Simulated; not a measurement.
# Charge state 0 of V_B-H2 in BP (F-43m), part 2 of 2

One charge state (0) of a complex in BP (F-43m), run in a cell of 64 host atoms with 1 B taken out and 2 H put in.

Plane-wave PAW DFT, LDA; relaxation and single points of a defect supercell.

So far. Step 2 (Relaxing the atoms, LDA): Neighbours of the added atoms: H64: P8 1.41, H65 1.51, P53 2.17 Å; H65: P31 1.41, H64 1.51, P46 2.17 Å.

## (3) Single point on the relaxed structure

Level of this step: plane-wave PAW DFT, LDA; single point of a neutral defect supercell on the structure relaxed with LDA.

The relaxed structure is kept and the sampling changed to a 2×2×2 shifted mesh. This run also reports how far each state near the gap is spread, and the spin density at the nuclei.

The sampling is now a 2×2×2 shifted mesh.

q0_M1.point/input.yaml reads:

```yaml
crystal:
  checkpoint: "../q0_M1.relax_smeared.run"
  host: checkpoint
basis:
  ecutwfc: 420
  xc_grid: 2
hamiltonian:
  xc: lda
kpoints:
  mp_grid: { grid: [2, 2, 2], shift: [0.5, 0.5, 0.5] }
magnetization:
  spin_polarized: true
  initial_magnetization: 1
  spin_locking: { lock_magnetization: hard }
scf:
  occupations: { method: fermi_dirac, width: 0.01 }
  max_iter: 60
output:
  forces: true
  eigenvalues: true
  charged_corrections:
    epsilon: 9.3
    static_epsilon: 9.45
    defect_position: [0.5, 0.5, 0.5]
  eigenstates: { localisation: true }
  populations: true
  efg: {}
checkpoint:
  write: "../q0_M1.point.run"
  compress: false
  write_wavefunctions: false
  write_every: 100000
```

Launch:

```console
$ dft run input.yaml --threads 4 --pin off --max-ram 7536MiB --backend cpu --events-out ev --progress --plain --runs-dir out
```

Numbers of over 12 decimals in the logs are rounded to 6 here.

The log of the run:

```text
[...]
Warning: the atoms were moved onto the symmetric positions of the space group found under crystal.symmetry.tolerance 1.0e-5 (fractional; [...]
crystal.checkpoint: the structure is that of <dir>, a `relax` run, at its step 16: its result, under lda at a charge of 0 e; 65 atoms read, 0 with a starting moment; no density is read with it (checkpoint.read); crystal.structure_sha256 for this input is
[...]
Crystal: 65 atoms, lattice volume = 724.303 Å³
Basis set: ecut = 420 eV, 14147 PW (Γ), exchange–correlation on 128×128×128 points (8 copies of the dense FFT grid, shifted against one another)
Bands: 193, of which v1, the nominal top of the filled ones, is band 128 counted from 1 (127 counted from 0)
Symmetry: 2 space group operations
[...]
k-points: 2 of 8 (time reversal used)
[...]
Starting moments: Σ|m| = 1 μB on 65 of 65 sites
[...]
SCF iter   1: F=—  HF=-27956.934282 eV  |F-HF|=—  |Δ(HF+E_count)|=         —  Δρ=4.79e-2 (↑4.77e-2 ↓4.79e-2)  dr2=7.19e1  dr2_m=5.09e-2  M=1.000 μB ∫|m|=1.001 μB  β_m=0.30  ethr=3.10e-3  ⟨swp⟩=6.0  Hψ=3554  notcnv=0  defer=192
[...]
SCF iter   8: F=-27930.600684 eV  HF=-27930.600684 eV  |F-HF|=5.73e-9  |Δ(HF+E_count)|=   1.20e-7  Δρ=1.01e-6 (↑9.96e-7 ↓1.01e-6)  dr2=3.39e-8  dr2_m=1.13e-10  M=1.000 μB ∫|m|=1.016 μB  ethr=3.92e-11  ⟨swp⟩=16.8  Hψ=5400  notcnv=0
SCF 1 converged in 8 iterations: F = -27930.600684 eV  dr2 = 3.39e-8
[...]
SCF converged after 8 iterations
Stability checked in part: among states of this total moment the steps that led to this state did not find it unstable. No probe was made; neither looks for a lower state of another moment (fixed_total_moment; see scf.lower_state_search)
Magnetization: 1.0000 μB (128.0000 up, 127.0000 down)
Absolute magnetization: 1.0172 μB (∫|ρ↑−ρ↓|, with the PAW one-centre terms)
[...]
Per-site moments (μB) at R_I (Å): [(0.00239133, 0.801422), (0.000679208, 0.800263), (0.00129313, 0.801042), [... 62 left out ...]
Free energy (F): -27930.600684 eV
[...]
Internal energy: -27930.600684 eV  (E = F + TS)
E sigma→0 (E₀):  -27930.600684 eV
Fermi energy:    9.678483 (↑ 10.324402, ↓ 9.471547) eV
[...]
--- Forces (eV/Å), atoms counted from 1 ---
  atom   1  B      0.03249882     0.00000000     0.00000000
  atom   2  B      0.10683689     0.00175357    -0.00714735
  [... 5 atoms left out ...]
  atom   8  P     -0.23680265     0.02930027     0.19221470
  [... 3 atoms left out ...]
  atom  12  B      0.02716031    -0.07757387    -0.01608441
  [... 15 atoms left out ...]
  atom  28  B      0.02716031     0.07757387     0.01608441
  [... 2 atoms left out ...]
  atom  31  P     -0.23680265    -0.02930027    -0.19221470
  [... 10 atoms left out ...]
  atom  42  B      0.11449201     0.02503585     0.01152018
  [... 3 atoms left out ...]
  atom  46  P     -0.23526332    -0.25405581    -0.28012357
  [... 3 atoms left out ...]
  atom  50  B      0.11449201    -0.02503585    -0.01152018
  [... 2 atoms left out ...]
  atom  53  P     -0.23526332     0.25405581     0.28012357
  [... 10 atoms left out ...]
  atom  64  H      0.34815040     0.19354252    -0.25023171
  atom  65  H      0.34815040    -0.19354252     0.25023171
  max |Σ_I F_I| component: 1.49e-5 eV/Å
--- PAW observables at the nuclei: V_zz in 10²¹ V/m², potentials from the cell's mean, atoms counted from 1 ---
  [... 14 lines on atoms farther from the defect left out ...]
  atom   8  P  V_zz =    +0.699240   η = 0.6958   by run symmetry: allowed
            electrostatic potential = -1496.407682 V   contact ρ = 15875.586165 e/Å³   contact ρ_s (e/Å³): all electrons -0.011675, valence -0.008283
  [... 6 lines on atoms farther from the defect left out ...]
  atom  12  B  V_zz =    +0.147065   η = 0.4471   by run symmetry: allowed
[...]
atom  28  B  V_zz =    +0.147065   η = 0.4471   by run symmetry: allowed
[...]
atom  31  P  V_zz =    +0.699240   η = 0.6958   by run symmetry: allowed
[...]
atom  42  B  V_zz =    +0.162951   η = 0.6539   by run symmetry: allowed
[...]
atom  46  P  V_zz =    -1.898386   η = 0.5788   by run symmetry: allowed
[...]
atom  50  B  V_zz =    +0.162951   η = 0.6539   by run symmetry: allowed
[...]
atom  53  P  V_zz =    -1.898386   η = 0.5788   by run symmetry: allowed
[...]
atom  64  H  V_zz =    +1.616924   η = 0.0786   by run symmetry: allowed
[...]
atom  65  H  V_zz =    +1.616924   η = 0.0786   by run symmetry: allowed
[...]
--- Band table (eV) ---
[...]
[... further k-points left out ...]
--- Löwdin populations: 65 sites ---
  site symbol       q [e]    m [muB]
     0      B      3.7063     0.0037
     1      B      3.7100     0.0014
  [... 5 atoms left out ...]
     7      P      4.2977     0.0106
  [... 3 atoms left out ...]
    11      B      3.7144     0.0128
  [... 15 atoms left out ...]
    27      B      3.7144     0.0128
  [... 2 atoms left out ...]
    30      P      4.2977     0.0106
  [... 10 atoms left out ...]
    41      B      3.7030     0.0206
  [... 3 atoms left out ...]
    45      P      4.5313     0.2680
  [... 3 atoms left out ...]
    49      B      3.7030     0.0206
  [... 2 atoms left out ...]
    52      P      4.5313     0.2680
  [... 10 atoms left out ...]
    63      H      0.9886     0.0020
    64      H      0.9886     0.0020
  spilling = 0.008108 (of n_electrons = 255.000000)
```

It took 40 s on 4 threads of Arm Neoverse V1, shared host; peak memory 2.7 GiB.

Reading the cycles: dr2 is the Hartree energy of the density residual (eV), the measure of convergence; HF is the Harris–Foulkes estimate of the energy, which meets the free energy F at convergence.

Under LDA at a 2×2×2 shifted mesh the largest force component on this structure is 0.35 eV/Å, so it isn't at rest in these settings.

States next to the filling edge at the first k-point, on the run's own zero (eigenstates.tsv). The participation number counts the atoms that a state is spread over, of 65; bands count from 0.

```csv
spin,band,energy (eV),occupation,participation,largest share on,share
down,121,8.030,1.00,45.2,B1,0.06
down,122,8.076,1.00,49.0,B1,0.05
down,123,8.234,1.00,54.7,B9,0.02
down,124,8.637,1.00,48.2,P46,0.05
down,125,8.710,1.00,53.4,P53,0.04
down,126,9.284,1.00,26.5,P53,0.12
down,127,9.907,0.00,13.4,P46,0.19
down,128,10.972,0.00,59.9,P8,0.04
down,129,11.029,0.00,61.0,B4,0.03
down,130,11.045,0.00,60.9,B3,0.02
down,131,11.475,0.00,63.6,P32,0.02
up,122,8.050,1.00,48.2,B1,0.05
up,123,8.217,1.00,54.8,B9,0.02
up,124,8.575,1.00,44.7,P46,0.06
up,125,8.671,1.00,51.9,P53,0.04
up,126,9.175,1.00,33.6,P53,0.09
up,127,9.698,1.00,14.9,P46,0.18
up,128,10.956,0.00,60.0,P8,0.04
up,129,11.017,0.00,61.2,B4,0.03
up,130,11.033,0.00,61.0,B3,0.02
up,131,11.460,0.00,63.6,P32,0.02
up,132,11.557,0.00,63.0,P61,0.02
```

Valence electrons by atom (Löwdin), nearest atoms first, with the excess over far atoms of the same element, which can also hold differences between inequivalent host sites (the log counts sites from 0):

| atom | distance from the centre (Å) | electrons | excess |
| --- | --- | --- | --- |
| H65 | 0.79 | 0.989 | - |
| H64 | 0.80 | 0.989 | - |
| P53 | 2.05 | 4.531 | 0.310 |
| P46 | 2.05 | 4.531 | 0.310 |
| P31 | 2.11 | 4.298 | 0.076 |
| P8 | 2.12 | 4.298 | 0.076 |
| B50 | 3.17 | 3.703 | -0.008 |
| B42 | 3.17 | 3.703 | -0.008 |

The largest moments in the atoms' spheres: P53 0.08, P46 0.08, B50 0.02, B42 0.02, B33 0.01, P54 0.01 μB.

Isotropic hyperfine couplings from the contact spin densities (Fermi contact term with core polarisation, no dipolar part), the largest:

```
atom  isotope  distance from the centre (Å)  contact spin density (e/Å³)  A (MHz)
 P46      31P                          2.05                        0.872    234.1
 P53      31P                          2.05                        0.872    234.1
 P45      31P                          4.89                        0.112     29.9
 P54      31P                          4.89                        0.112     29.9
 P47      31P                          4.92                       0.0955     25.6
 P56      31P                          4.92                       0.0955     25.6
 P48      31P                          4.90                       0.0947     25.4
 P55      31P                          4.90                       0.0947     25.4
 P37      31P                          3.73                       0.0363      9.7
 P61      31P                          3.72                       0.0363      9.7
```

## (4) One more run at this charge

The first relaxation is repeated from another random start, with a change in its input.

q0_M1.try0/input.yaml reads:

```yaml
crystal:
  lattice:
    - [8.98063008, 0.0, 0.0]
    - [0.0, 0.0, -8.98063008]
    - [0.0, 8.98063008, 0.0]
  atoms:
    - { symbol: B, position: [0.0, 0.0, 0.0] }
    - { symbol: B, position: [0.0, 0.25, 0.25] }
[... 5 atom lines left out ...]
    - { symbol: P, position: [0.375, 0.375, 0.375] }
[... 10 atom lines left out ...]
    - { symbol: B, position: [0.25, 0.5, 0.25] }
[... 7 atom lines left out ...]
    - { symbol: B, position: [0.25, 0.5, 0.75] }
[... 3 atom lines left out ...]
    - { symbol: P, position: [0.375, 0.625, 0.625] }
[... 10 atom lines left out ...]
    - { symbol: B, position: [0.5, 0.25, 0.75] }
[... 1 atom line left out ...]
    - { symbol: B, position: [0.75, 0.25, 0.5] }
[... 1 atom line left out ...]
    - { symbol: P, position: [0.625, 0.375, 0.625] }
[... 3 atom lines left out ...]
    - { symbol: B, position: [0.5, 0.75, 0.25] }
    - { symbol: B, position: [0.75, 0.5, 0.25] }
[... 1 atom line left out ...]
    - { symbol: P, position: [0.625, 0.625, 0.375] }
[... 10 atom lines left out ...]
    - { symbol: H, position: [0.466325, 0.466325, 0.466325] }
    - { symbol: H, position: [0.466325, 0.533675, 0.533675] }
  host:
    repeats: [2, 2, 2]
    atoms:
      - { symbol: B, position: [0.0, 0.0, 0.0] }
      - { symbol: B, position: [0.0, 0.5, 0.5] }
      # ... 6 more atoms of the perfect host
basis:
  ecutwfc: 420
  xc_grid: 2
hamiltonian:
  xc: lda
kpoints:
  mp_grid: { grid: [1, 1, 1] }
magnetization:
  spin_polarized: true
  initial_magnetization: 1
  spin_locking: { lock_magnetization: hard }
scf:
  occupations: { method: fermi_dirac, width: 0.01 }
  max_iter: 60
output:
  forces: true
  charged_corrections:
    epsilon: 9.3
    static_epsilon: 9.45
    defect_position: [0.5, 0.5, 0.5]
relax:
  f_tol: 0.01
  max_steps: 40
  random_displacement: { amplitude: 0.05, seed: 9991 }
  constraints:
    - { sites: [0, 1, 2, 3, 4, 5, 6, 8, 9, 10, 12, 13, 14, 15, 16, 17, 19, 20, 21, 22, 23, 24, 25, 28, 29, 31, 32, 34, 35, 36, 37, 38, 39, 40, 42, 44, 46, 47, 48, 51, 53, 54, 55, 59, 60, 61, 62], fix: xyz }
```

The log of the run:

```text
[...]
Crystal: 65 atoms, lattice volume = 724.303 Å³
Basis set: ecut = 420 eV, 14147 PW (Γ), exchange–correlation on 128×128×128 points (8 copies of the dense FFT grid, shifted against one another)
Bands: 193, of which v1, the nominal top of the filled ones, is band 128 counted from 1 (127 counted from 0)
Symmetry: 1 space group operations
k-points: 1
[...]
Starting moments: Σ|m| = 1 μB on 65 of 65 sites
[...]
SCF iter   1: F=—  HF=-27949.547213 eV  |F-HF|=—  |Δ(HF+E_count)|=         —  Δρ=4.90e-2 (↑4.90e-2 ↓4.88e-2)  dr2=7.54e1  dr2_m=4.47e-2  M=1.000 μB ∫|m|=1.008 μB  β_m=0.30  ethr=3.10e-3  ⟨swp⟩=7.0  Hψ=1900  notcnv=0  defer=56
[...]
SCF iter   8: F=-27921.820596 eV  HF=-27921.820597 eV  |F-HF|=3.92e-7  |Δ(HF+E_count)|=   1.01e-6  Δρ=3.64e-6 (↑2.93e-6 ↓3.64e-6)  dr2=5.62e-7  dr2_m=5.98e-9  M=1.000 μB ∫|m|=1.073 μB  ethr=9.80e-10  ⟨swp⟩=4.0  Hψ=973  notcnv=0
SCF 1 converged in 8 iterations: F = -27921.820596 eV  dr2 = 5.62e-7
[...]
relax step   1: F+E_penalty+E_count = -27921.82059618 eV  Δ(F+E_penalty+E_count) = +0.000e0 eV  max|allowed force component| = 3.588e0 eV/Å  Δτ_max = 0.0000 Å  (8 SCF iters, dr2 threshold 2.50e-6 eV, accepted)
[...]
relax step   2: F+E_penalty+E_count = -27923.40735294 eV  Δ(F+E_penalty+E_count) = -1.587e0 eV  max|allowed force component| = 1.485e0 eV/Å  Δτ_max = 0.1976 Å  (5 SCF iters, dr2 threshold 1.00e-4 eV, accepted)
[...]
[... 7 atoms left out ...]
  atom  27  B      0.00115828    -0.00081247     0.00100756
  [... 3 atoms left out ...]
  atom  31  P     -0.00458688     0.00023452    -0.00510825
  [... 10 atoms left out ...]
  atom  42  B      0.00709191     0.00229707     0.00263396
  [... 1 atom left out ...]
  atom  44  B      0.00148228     0.00483728     0.00041979
  [... 1 atom left out ...]
  atom  46  P     -0.00011476     0.00196477     0.00536297
  [... 6 atoms left out ...]
  atom  53  P      0.00210181    -0.00404088    -0.00223837
  [... 10 atoms left out ...]
  atom  64  H     -0.00008413     0.00050201    -0.00060473
  atom  65  H     -0.00111260     0.00197801    -0.00033890
  max |Σ_I F_I| component: 8.69e-7 eV/Å
--- Band table (eV) ---
[...]
--- Relaxed structure (7 steps of the walk, 7 accepted, 0 SCFs on fresh bases) ---
  F+E_penalty+E_count = -27923.90275420 eV   max|allowed force component| = 9.296e-3 eV/Å
  atoms:
    - { symbol: B, position: [0.0, 0.0, 0.0] }
    - { symbol: B, position: [0.0, 0.250000, 0.250000] }
    [... 5 atoms left out ...]
    - { symbol: P, position: [0.365808, 0.365151, 0.362113] }
    [... 10 atoms left out ...]
    - { symbol: B, position: [0.246992, 0.500704, 0.247087] }
    [... 7 atoms left out ...]
    - { symbol: B, position: [0.246993, 0.499278, 0.752914] }
    [... 3 atoms left out ...]
    - { symbol: P, position: [0.365843, 0.634807, 0.637870] }
    [... 10 atoms left out ...]
    - { symbol: B, position: [0.499305, 0.250243, 0.749647] }
    [... 1 atom left out ...]
    - { symbol: B, position: [0.751277, 0.248935, 0.500166] }
    [... 1 atom left out ...]
    - { symbol: P, position: [0.633000, 0.369598, 0.629952] }
    [... 6 atoms left out ...]
    - { symbol: P, position: [0.632968, 0.630392, 0.370063] }
    [... 10 atoms left out ...]
    - { symbol: H, position: [0.471708, 0.457150, 0.430402] }
    - { symbol: H, position: [0.471719, 0.542861, 0.569467] }
[key lines of the parts left out:]
SCF converged after 6 iterations
Magnetization: 1.0000 μB (128.0000 up, 127.0000 down)
Free energy (F): -27923.902754 eV
Fermi energy:    10.086191 (↑ 10.250523, ↓ 9.954661) eV
```

Wall time 34 s (4 threads); peak memory 1 GiB.

The run converged with other settings, drawn as a test and not checked for convergence; the results below rest on the first set.

What was changed: neighbours alone relax (within 3.6 A).

Its energy stands 0.063 eV above that of the sound run.

From the caveats of place-levels on the LDA run of this state at a 2×2×2 shifted mesh, each cut to its opening words:

- charge 0 (1 μB): its moments are held at its close (magnetization.spin_locking), by a field of 0.019 eV a Bohr magneton, and its energy and levels are of the state that this [...]

## (5) Outcome

| Quantity | Value |
| --- | --- |
| charge | 0 |
| total moment | 1.00 μB, locked in the input |
| energy gained in the first finished relaxation of this state as set up | 3.46 eV, from the start as set up |
| largest displacement from the places given at the start | 0.37 Å |
| atoms nearest to the centre | H 0.79, H 0.80, P 2.05, P 2.05, P 2.11, P 2.12 Å |
| states at the filling edge | highest filled above lowest empty |

At charge 0 the cell relaxes by 3.46 eV from its start (a figure that depends in part on that start) in its first finished relaxation; after the last one (LDA) atoms stand up to 0.37 Å from the places given at the start. place-levels (LDA) holds charge 0 at 1 μB, and puts (0/−1) at 0.58 eV above the valence top, with a gap of 1.14 eV. The energy fell by 3.457 eV from the randomly displaced start; against the sites as typed, H65 ends farthest off, by 0.37 Å, once the mean shift is taken out. Under LDA at a 2×2×2 shifted mesh, the highest filled level lies above the lowest empty one, over k-points or spin channels, under a smearing of 0.01 eV. Keep in mind: the images are only 9.0 Å apart; LDA makes the gap too small and tends to spread out bound carriers; force components of up to 0.35 eV/Å remain in a run at the final settings.

[Logs are printed without paths, hosts, clocks, repeated set-up lines and the standing remarks that a program may print on its own settings, such as how far it seeks lower states.]

[Hosts, paths, dates, database ids (printed as entryN), source tags and the programs' standing remarks are cut or masked in the printed files.]

[A defect's name tells the site on which it was built; relaxed atoms can leave that site.]

[For some hosts the program warned that the k-mesh of the response run may be too coarse for force constants and the static dielectric constant; such warnings are not shown here.]
